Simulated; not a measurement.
# Strain and stress shifts of the E2g Raman line of hcp rhenium: two deformation potentials from PBEsol

## Problem

Hexagonal close-packed rhenium has one Raman-active mode, of symmetry E2g, in which neighbouring basal planes slide against each other. Its frequency can serve as a strain gauge for a c-plane film, whose surface is the basal plane, or as a pressure gauge where rhenium is used as a gasket in a high-pressure cell. The two uses load the crystal differently, so a single coefficient cannot serve both.

The frequencies below are computed with PBEsol by linear response at the zone centre, on cells relaxed at the same level. The starting structure came from the Crystallography Open Database. One run, compressed hydrostatically to 0.98 of the rest volume, is withheld from the fit; its pressure and strains carry an asterisk.

| quantity | symbol | value | unit | origin |
| --- | --- | --- | --- | --- |
| frequency at rest | ω_0 | 117.09 | cm⁻¹ | computed [1] |
| pressure of the withheld run | P^* | 8.260 | GPa | computed [1] |
| its strain along a | ε_xx^* | −0.6760 | % | computed [1] |
| its strain along c | ε_zz^* | −0.6620 | % | computed [1] |
| nominal setting of that run (volume ratio) | x^* | 0.98 | – | imposed in the run |
| shift read from a spectrum | Δω | 0.7 | cm⁻¹ | chosen condition |

[1] Computed: unnamed code, plane waves and PAW, PBEsol, linear response at the zone centre, on cells relaxed at the same level.

Two further series supply the slopes. On the biaxial path the basal plane is strained equally in all directions and the c axis is free of stress, as in a film. On the uniaxial path only the c axis is loaded. The stress σ is in-plane on the first path and along c on the second.

Rows at ±1 % on the two paths (computed: unnamed code, plane waves and PAW, PBEsol, linear response at the zone centre, on cells relaxed at the same level):

| path | ε_xx (%) | ε_zz (%) | σ (GPa, tension +) | ω (cm⁻¹) |
| --- | --- | --- | --- | --- |
| biaxial | −1.000 | 0.652 | −8.357 | 121.33 |
| biaxial | 1.000 | −0.671 | 7.282 | 113.63 |
| uniaxial | 0.262 | −1.000 | −5.996 | 118.54 |
| uniaxial | −0.243 | 1.000 | 5.790 | 116.23 |

1. Find the deformation potentials a, for strain in the plane, and b, for strain along c.
2. Predict the frequency of the withheld run and the mean shift for each GPa of pressure.
3. Find the shift for each GPa of in-plane stress in a c-plane film, and the stress and strain that an upward shift of 0.7 cm⁻¹ stands for.
4. Judge how well the withheld run confirms the potentials.

## Solution

### Strain that keeps the hexagonal symmetry

To first order in strain, the E2g pair is split only by in-plane strain that breaks the hexagonal symmetry. With ε_xx = ε_yy and no shear the pair stays degenerate, and its common frequency can depend linearly on just two quantities:

Δω = a (ε_xx + ε_yy) + b ε_zz

Terms of second order are dropped here. Both atoms sit on sites fixed by symmetry, so no internal displacement accompanies the strain.

Taking the change from the compressed end (−1 %) to the stretched end (+1 %) of each path removes the rest frequency and nearly cancels the quadratic terms. With X for the change of ε_xx + ε_yy and Z for that of ε_zz, the two paths give

Δ₁ = a X₁ + b Z₁

Δ₂ = a X₂ + b Z₂

These can be solved because the two paths have different ratios of X to Z.

### The two potentials

The biaxial path gives

X₁ = 2 × [1.000 − (−1.000)]/100 = 0.04000

Z₁ = (−0.671 − 0.652)/100 = −0.01323

Δ₁ = 113.63 − 121.33 = −7.700 cm⁻¹

The uniaxial path gives

X₂ = 2 × (−0.243 − 0.262)/100 = −0.01010

Z₂ = [1.000 − (−1.000)]/100 = 0.02000

Δ₂ = 116.23 − 118.54 = −2.310 cm⁻¹

The determinant is

det = X₁Z₂ − X₂Z₁ = 0.04000 × 0.02000 − (−0.01010) × (−0.01323) = 6.664×10⁻⁴

and Cramer's rule yields

a = (Δ₁Z₂ − Δ₂Z₁)/det = [(−7.700) × 0.02000 − (−2.310) × (−0.01323)]/(6.664×10⁻⁴) = −277.0 cm⁻¹

b = (X₁Δ₂ − X₂Δ₁)/det = [0.04000 × (−2.310) − (−0.01010) × (−7.700)]/(6.664×10⁻⁴) = −255.4 cm⁻¹

Strain has no unit, so the potentials carry the unit of frequency. Both are negative: stretching in either direction softens the mode.

### Hydrostatic pressure

The strains of the withheld run, in per cent, give

Δω* = (2aε_xx* + bε_zz*)/100 = [2 × (−277.0) × (−0.6760) + (−255.4) × (−0.6620)]/100

Δω* = (374.5 + 169.1)/100 = 5.44 cm⁻¹

The predicted frequency is therefore

ω = 117.09 + 5.44 = 122.53 cm⁻¹

and the mean shift with pressure is

k_P = Δω*/P* = 5.44/8.260 = 0.659 cm⁻¹/GPa

This is an average from zero to P*. Because the crystal stiffens under compression, the coefficient near zero pressure is somewhat larger.

### Stress in a c-plane film

The biaxial path is the film's own loading, so its end-to-end change gives the coefficient directly:

k_σ = Δ₁/Δσ = −7.700/[7.282 − (−8.357)] = −0.492 cm⁻¹/GPa

Tension lowers the line. Stretching the plane makes the c axis contract, and that contraction takes back part of the softening.

An upward shift of 0.7 cm⁻¹ then stands for

σ = Δω/k_σ = 0.7000/(−0.492) = −1.42 GPa

ε_xx = 0.7000 × [1.000 − (−1.000)]/(−7.700) = −0.182 %

The film is under compression. The strain follows from frequencies alone, whereas the stress also relies on the computed stiffness and carries its error.

| step | symbol | value | unit |
| --- | --- | --- | --- |
| change of ε_xx + ε_yy on the biaxial path | X_1 | 0.04000 | – |
| change of ε_zz on it | Z_1 | −0.01323 | – |
| change of ε_xx + ε_yy on the uniaxial path | X_2 | −0.01010 | – |
| change of ε_zz on it | Z_2 | 0.02000 | – |
| change on the biaxial path | Δ_1 | −7.700 | cm⁻¹ |
| change on the uniaxial path | Δ_2 | −2.310 | cm⁻¹ |
| determinant | det | 6.664×10⁻⁴ | – |
| potential a, for strain in the plane | a | −277.0 | cm⁻¹ |
| potential b, for strain along c | b | −255.4 | cm⁻¹ |
| predicted shift | Δω^* | 5.44 | cm⁻¹ |
| shift for each GPa of in-plane stress in a c-plane film | k_σ | −0.492 | cm⁻¹/GPa |
| shift for each GPa of pressure, from the prediction | k_P | 0.659 | cm⁻¹/GPa |
| in-plane stress that it stands for, tension positive | σ | −1.42 | GPa |
| and the in-plane strain | ε_xx | −0.182 | % |

### Agreement with the withheld run

| quantity | this estimate | held against | unit | estimate less reference |
| --- | --- | --- | --- | --- |
| shift under hydrostatic stress | 5.44 | 5.53 (a) | cm⁻¹ | −0.090 (−1.6 %) |

(a) Full calculation of the withheld run, as in [1].

The reference is a full calculation at the same level, so it tests the linear two-potential form and not PBEsol. The estimate is 0.090 cm⁻¹ low, or 1.6 % of the shift.

The miss has the sign and size of the curvature that the linear form leaves out. Full calculations at 2 % less and 2 % more than the rest volume have a mean frequency about 0.1 cm⁻¹ above the rest value.

Curvature is stronger on the biaxial path: from rest, the line rises by about 4.2 cm⁻¹ at the compressed end but falls by only about 3.5 cm⁻¹ at the stretched end. This is why the potentials were taken from end-to-end changes. A slope from one side alone would have come out too steep or too flat.

The linear form therefore holds well for this load, though one run cannot set the accuracy for every other. As the two strains of this run are almost equal, it checks the combination 2a + b and not each potential separately.

### Rule of thumb

For hcp rhenium, the E2g line moves by about 0.5 cm⁻¹ for each GPa of in-plane stress in a c-plane film, down in tension and up in compression, and by about 0.7 cm⁻¹ upward for each GPa of hydrostatic pressure.

The pressure rule is a mean up to about 8 GPa. At about 50 GPa the full calculations give a mean shift nearer 0.5 cm⁻¹ for each GPa, so the rule must not be carried to such pressures. The film rule holds for equal biaxial stress and strains up to about 1 %; in stronger tension the computed line stops falling and lies higher at 3 % than at 2 %. Unequal in-plane stress splits the line. The shift should be taken from a measured unstrained sample, since an error of 0.1 cm⁻¹ in that zero is worth about 0.2 GPa. Both coefficients are computed values and need calibration against a known load before they are used to certify a stress.

Wall times in the study that this comes from, which may hold more runs than are used here (PBEsol, Re, 2 atoms, cutoff 420 eV), on shared hosts:

| run | k-mesh | hardware | runs | wall time |
| --- | --- | --- | --- | --- |
| cell relaxation | 18×18×10 | 4 threads of Intel Xeon at 2.50GHz (Skylake/Cascade Lake) | 1 | 19 s |
| cell relaxation | 18×18×12 | 4 threads of Intel Xeon at 2.50GHz (Skylake/Cascade Lake) | 17 | 16 to 57 s each |
| DFPT phonons | 18×18×12 | 4 threads of Intel Xeon at 2.50GHz (Skylake/Cascade Lake) | 17 | 47 to 71 s each |
| cell relaxation | 18×18×10 | 4 threads of Intel Xeon at 2.70GHz | 1 | 18 s |
| cell relaxation | 18×18×12 | 4 threads of Intel Xeon at 2.70GHz | 10 | 8.4 to 11 s each |
| DFPT phonons | 18×18×12 | 4 threads of Intel Xeon at 2.70GHz | 10 | 29 to 34 s each |
